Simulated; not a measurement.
## Polarisability and absorbance of two-dimensional TeMoS (model structure)

A sheet has no bulk dielectric constant, so the results for TeMoS (model structure) are given per area. The cell was made here by substitution or stacking, whether or not such a phase is known.

Program: an electronic-structure code. Level of theory: DFT, PBE, plane-wave PAW, default files, scalar-relativistic, independent-particle optical response without local fields. Results are calculated unless marked as measured.

Report form: the programs' logs are mostly left out.

### 1. The structure

The cell holds 3 atoms: 1 Te, 1 Mo and 1 S. Its edges and angles: a = 3.392 Å, b = 3.392 Å, c = 30.487 Å, α = 90.0°, β = 90.0°, γ = 120.0°. All Se replaced by Te in a single layer of MoSeS. Vacuum lies along c. The height across the vacuum is the one that the program set for its solve, not the one typed.

### 2. Relaxation

Spectra hang on bond lengths, so the cell is first brought to its minimum.

This step: DFT, PBE, plane-wave PAW, default files, scalar-relativistic, relaxation.

input.yaml

```yaml
crystal:
  lattice:
    - [3.39153674, 0.0, 0.0]
    - [-1.69576837, 2.93715698, 0.0]
    - [0.0, 0.0, 19.20653151]
  atoms:
    - { symbol: Te, position: [0.66666667, 0.33333333, 0.41295691] }
    - { symbol: Mo, position: [0.0, 0.0, 0.50465581] }
    - { symbol: S, position: [0.66666667, 0.33333333, 0.58704309] }
  periodic: [true, true, false]
kpoints:
  mp_grid: { grid: [9, 9, 1] }
scf:
  occupations: { method: fermi_dirac, width: 0.05 }
hamiltonian:
  xc: pbe
  pseudopotentials: { kind: paw }
output:
  forces: true
  stress: true
relax:
  f_tol: 0.02
  max_steps: 50
  cell: {}
```

On the command line:

```console
$ dft run input.yaml --threads 4 --pin off --max-ram 8192MiB --backend cpu --events-out ev --progress --plain --runs-dir out
```

It took 8.3 s on 4 threads of Intel Xeon 6975P-C (Granite Rapids), shared host; peak memory 0.66 GiB.

With the open boundary the program solves in a cell lengthened to 30.5 Å along the normal; volumes below are of that cell.

Step by step:

```csv
step,energy less that of the first step (eV),largest force component (eV/Å),volume (Å³)
1,0.0000,3.0417,303.70
2,0.0729,2.2557,301.87
3,-0.1860,0.2690,303.42
4,-0.1915,0.0819,299.04
5,-0.1918,0.0263,299.31
6,-0.1919,0.0005,299.35
7*,-0.1917,0.0005,299.35
```

Relaxation steps marked * repeat the geometry before them on a plane-wave basis chosen anew for their cell, so energy and pressure can jump there. Relaxation step 2 was tried and not accepted.

Forces are held to the 6 operations that the run works with; a distortion that breaks them can't arise in this run.

```csv
cell as run,before,after,change
a (Å),3.392,3.367,-0.7 %
b (Å),3.392,3.367,-0.7 %
```

The atoms that moved most (Å, along periodic axes as changes of fractional coordinates times the final cell, across vacuum about the mean position):

```csv
atom,dx,dy,dz,length
Mo2,0.000,0.000,0.084,0.084
Te1,0.000,0.000,-0.058,0.058
S3,0.000,0.000,-0.026,0.026
```

The relaxed structure:

```xyz
3
Lattice="3.3672 0.0000 0.0000 -1.6836 2.9161 0.0000 0.0000 0.0000 30.4872" Properties=species:S:1:pos:R:3
Te    1.6836    0.9720    7.8732
Mo    0.0000    0.0000    9.7770
S     1.6836    0.9720   11.2490
```

The relaxation ends with a largest force component of 4.6e-4 eV/Å.

### 3. Ground state and bands

First the ground state: is it a metal or has it a gap?

This step: DFT, PBE, plane-wave PAW, default files, scalar-relativistic, ground state.

input.yaml

```yaml
crystal:
  lattice:
    - [3.367173944, 0.0, 0.0]
    - [-1.683586972, 2.9160581745, 0.0]
    - [0.0, 0.0, 30.4871834033]
  atoms:
    - { symbol: Te, position: [0.6666666667, 0.3333333333, 0.258246725] }
    - { symbol: Mo, position: [0.0, 0.0, 0.3206928729] }
    - { symbol: S, position: [0.6666666667, 0.3333333333, 0.3689741153] }
  periodic: [true, true, false]
kpoints:
  mp_grid: { grid: [9, 9, 1] }
  band_path:
    path:
      - [0.0, 0.0, 0.0]
      - [0.5, 0.0, 0.0]
      - [0.33333333, 0.33333333, 0.0]
      - [0.0, 0.0, 0.0]
    npoints: 20
scf:
  occupations: { method: fermi_dirac, width: 0.05 }
  n_extra_bands: 7
hamiltonian:
  xc: pbe
  pseudopotentials: { kind: paw }
output:
  forces: true
  stress: true
  populations: true
  write_bands: true
```

Elapsed: 3.7 s, on 4 threads; peak memory 0.75 GiB.

Numbers from this step:

```
free energy                  : -12839.5697 eV
Fermi energy                 : -4.617 eV
gap by band count            : 1.002 eV
electrons                    : 36
symmetry operations          : 6
gap on the path              : 1.002 eV
least direct gap on the path : 1.402 eV
```

There is a gap, 1.00 eV on the path, so no carriers' term is needed.

The electronic bands at the labelled points (eV, zero at the Fermi level; v1 is the highest filled band, c1 the lowest empty one):

```csv
point,v4,v3,v2,v1,c1,c2,c3,c4
Γ,-3.03,-1.55,-1.55,-0.49,1.95,1.95,2.98,2.98
halfway,-3.23,-2.35,-1.73,-1.17,0.82,1.55,2.03,2.92
M,-3.60,-2.57,-1.30,-1.21,1.04,1.19,2.54,3.16
halfway,-3.71,-2.96,-2.51,-0.94,0.82,1.55,2.23,2.93
K,-3.98,-3.66,-2.61,-0.90,0.51,1.58,2.24,3.53
halfway,-3.56,-2.35,-2.12,-1.03,0.63,1.31,1.83,2.93
Γ,-3.03,-1.55,-1.55,-0.49,1.95,1.95,2.98,2.98
```

### 4. Spectrum

With the density converged, the vertical transitions are summed over the zone.

This step: DFT, PBE, plane-wave PAW, default files, scalar-relativistic, independent-particle optical response without local fields.

input.yaml, the sections that differ from step 3:

```yaml
kpoints:
  mp_grid: { grid: [9, 9, 1] }
scf:
  occupations: { method: fixed }
output:
  optics:
    e_range: [0, 15]
    de: 0.05
    sigma: 0.05
    nscf_kmesh: { grid: [18, 18, 1] }
    bands: { spectra_wanted_up_to: 15 }
# crystal, hamiltonian: as in step 3
```

Elapsed: 30 s, on 4 threads; peak memory 1.4 GiB; 1.9 min of CPU time.

Numbers from this step:

- static polarisability along x: 9.708 Å
- onset (0.5 % absorbance, or the direct gap if higher): 1.402 eV
- strongest absorbance peak: 3.454 eV
- peak absorbance: 26.07 %
- least direct gap on the mesh: 1.402 eV
- bands summed: 74
- spectra valid up to: 21.73 eV
- program's estimate of the k-sum error in Im epsilon: 0.14 %
- electrons in the f-sum: 23.73

The absorbance of the free sheet, E ∥ x or y has structure finer than the step of the table below, so its rows give means over 0.5 eV, whole bins alone (the curve runs from 0 to 15 eV). Peaks (eV: height): 1.90: 16.9, 2.70: 23.8, 3.15: 24.5, 3.45: 26.1, 4.15: 20.0, 5.30: 18.8, 8.85: 14.8.

The absorbance of the free sheet, E ∥ x or y by photon energy; means over each step:

photon energy (eV), absorbance of the free sheet, E ∥ x or y (%) and a bar:
```
      1.0        0.0 
      1.5        5.0 #######
      2.0       10.1 ###############
      2.5       17.8 ##########################
      3.0       19.4 #############################
      3.5       20.2 ##############################
      4.0       15.0 ######################
      4.5       13.7 ####################
      5.0       13.7 ####################
      5.5       15.4 #######################
      6.0       11.7 #################
      6.5        7.0 ##########
      7.0        8.1 ############
      7.5        8.5 #############
      8.0        8.0 ############
      8.5       10.3 ###############
      9.0       13.9 #####################
      9.5       12.9 ###################
     10.0       11.4 #################
     10.5       11.6 #################
     11.0       10.5 ###############
     11.5       10.2 ###############
     12.0        9.7 ##############
     12.5        7.9 ############
     13.0        8.1 ############
     13.5        7.7 ###########
     14.0        7.1 ###########
     14.5        6.3 #########
```

The Im polarisability per area, E ∥ x or y has structure finer than the step of the table below, so its rows give means over 0.25 eV, whole bins alone (the curve runs from 0 to 15 eV). Peaks (eV: height): 1.900: 17.1, 2.700: 18.7, 3.150: 16.7, 3.450: 16.6, 4.150: 9.62, 5.300: 6.96.

The Im polarisability per area, E ∥ x or y by photon energy; means over each step:

```csv
photon energy (eV),"Im polarisability per area, E ∥ x or y (Å)"
1.00,0
1.25,0.237
1.50,5.90
1.75,11.3
2.00,9.76
2.25,7.20
2.50,13.9
2.75,15.4
3.00,11.7
3.25,13.6
3.50,13.4
3.75,7.46
4.00,6.95
4.25,6.76
4.50,6.18
4.75,4.12
5.00,5.21
5.25,6.20
5.50,5.49
5.75,3.95
6.00,3.57
6.25,2.14
6.50,1.99
6.75,1.91
7.00,2.08
7.25,1.76
7.50,2.05
7.75,1.89
8.00,1.62
8.25,1.94
8.50,1.97
8.75,2.82
9.00,2.82
9.25,2.55
9.50,2.48
9.75,2.24
10.00,1.96
10.25,2.10
10.50,1.95
10.75,1.94
11.00,1.69
11.25,1.47
11.50,1.60
11.75,1.59
12.00,1.43
12.25,1.17
12.50,1.11
12.75,0.968
13.00,1.11
13.25,1.09
13.50,0.970
13.75,0.888
14.00,0.855
14.25,0.828
14.50,0.731
14.75,0.656
```

The Re polarisability per area, E ∥ x or y by photon energy:

```csv
photon energy (eV),"Re polarisability per area, E ∥ x or y (Å)"
0.0,9.71
0.5,10.1
1.0,11.7
1.5,16.1
2.0,4.18
2.5,10.5
3.0,4.97
3.5,-4.00
4.0,-0.0201
4.5,-1.77
5.0,-0.582
5.5,-2.37
6.0,-3.45
6.5,-1.31
7.0,-1.12
7.5,-0.203
8.0,-0.493
8.5,0.0968
9.0,-0.827
9.5,-0.989
10.0,-1.02
10.5,-1.06
11.0,-1.52
11.5,-1.25
12.0,-1.53
12.5,-1.34
13.0,-1.12
13.5,-1.19
14.0,-1.15
14.5,-1.14
15.0,-1.14
```

### 5. Static response with local fields

Perturbation theory gives the static response with local fields and the functional's kernel, and it needs no empty bands.

This step: DFT, PBE, plane-wave PAW, default files, scalar-relativistic, static field response by perturbation theory with local fields.

Edit input.yaml of step 4 so:

```diff
@@ -17,8 +17,2 @@
   pseudopotentials: { kind: paw }
-output:
-  optics:
-    e_range: [0, 15]
-    de: 0.05
-    sigma: 0.05
-    nscf_kmesh: { grid: [18, 18, 1] }
-    bands: { spectra_wanted_up_to: 15 }
+dielectric: {}
```

The job ended after 24 s (4 threads; peak memory 1.3 GiB; 87 s of CPU time).

Read-outs, printed or worked out from the files:

```
static polarisability along x : 9.252 Å
```

Polarisability per area with local fields (Å):

```
9.25 0.00 0.00
0.00 9.25 0.00
0.00 0.00 0.45
```

Diagonal elements. Born, by row:

```csv
atom,Z*xx (e),Z*yy (e),Z*zz (e)
Te1,1.792,1.792,0.058
Mo2,-2.2,-2.2,-0.082
S3,0.407,0.407,0.024
```

The principal values of the polarisability per area with local fields are 0.45, 9.25 and 9.25 Å.

### 6. What came out

* gap on the path: 1.00 eV
* least direct gap on the path: 1.40 eV
* static polarisability along x: 9.71 Å
* onset (0.5 % absorbance, or the direct gap if higher): 1.40 eV
* strongest absorbance peak: 3.45 eV
* peak absorbance: 26.1 %
* static polarisability along x (static response with local fields): 9.25 Å

**Reading.** At this level (PBE, independent particles) the TeMoS sheet has a static in-plane polarisability of 9.71 Å (9.25 Å with local fields) and absorbs 7.1 % of green light at normal incidence. The gap is indirect (1.00 eV), so absorption without phonons can begin only at the direct gap of 1.40 eV. Lines 0.05 eV wide carry a tail of absorption under the direct gap, past the threshold already at 1.35 eV. In the base run the highest peak of the absorbance is 26.1 % of normally incident light, at 3.45 eV (E ∥ x, up to 15 eV). With local fields and the functional's kernel the static response is 9.25 against 9.71 for independent particles (-5 %). In the base spectrum excitons and phonon-assisted transitions are missing, and so are local fields; PBE gaps are as a rule too small, which pulls the onset down and the polarisability up. In the base run ε includes the program's bounded estimate of what the bands above those summed add. Spin-orbit coupling is left out although heavy atoms are present. In the base run the cell is 30.5 Å high, and the in-plane polarisability is (ε − 1) times that height over 4π; a run in another cell uses its own height.

[Logs are printed without paths, hosts, clocks, repeated set-up lines and the standing remarks that a program may print on its own settings, such as how far it seeks lower states.]

[Hosts, paths, dates, database ids (printed as entryN), source tags and the programs' standing remarks are cut or masked in the printed files.]
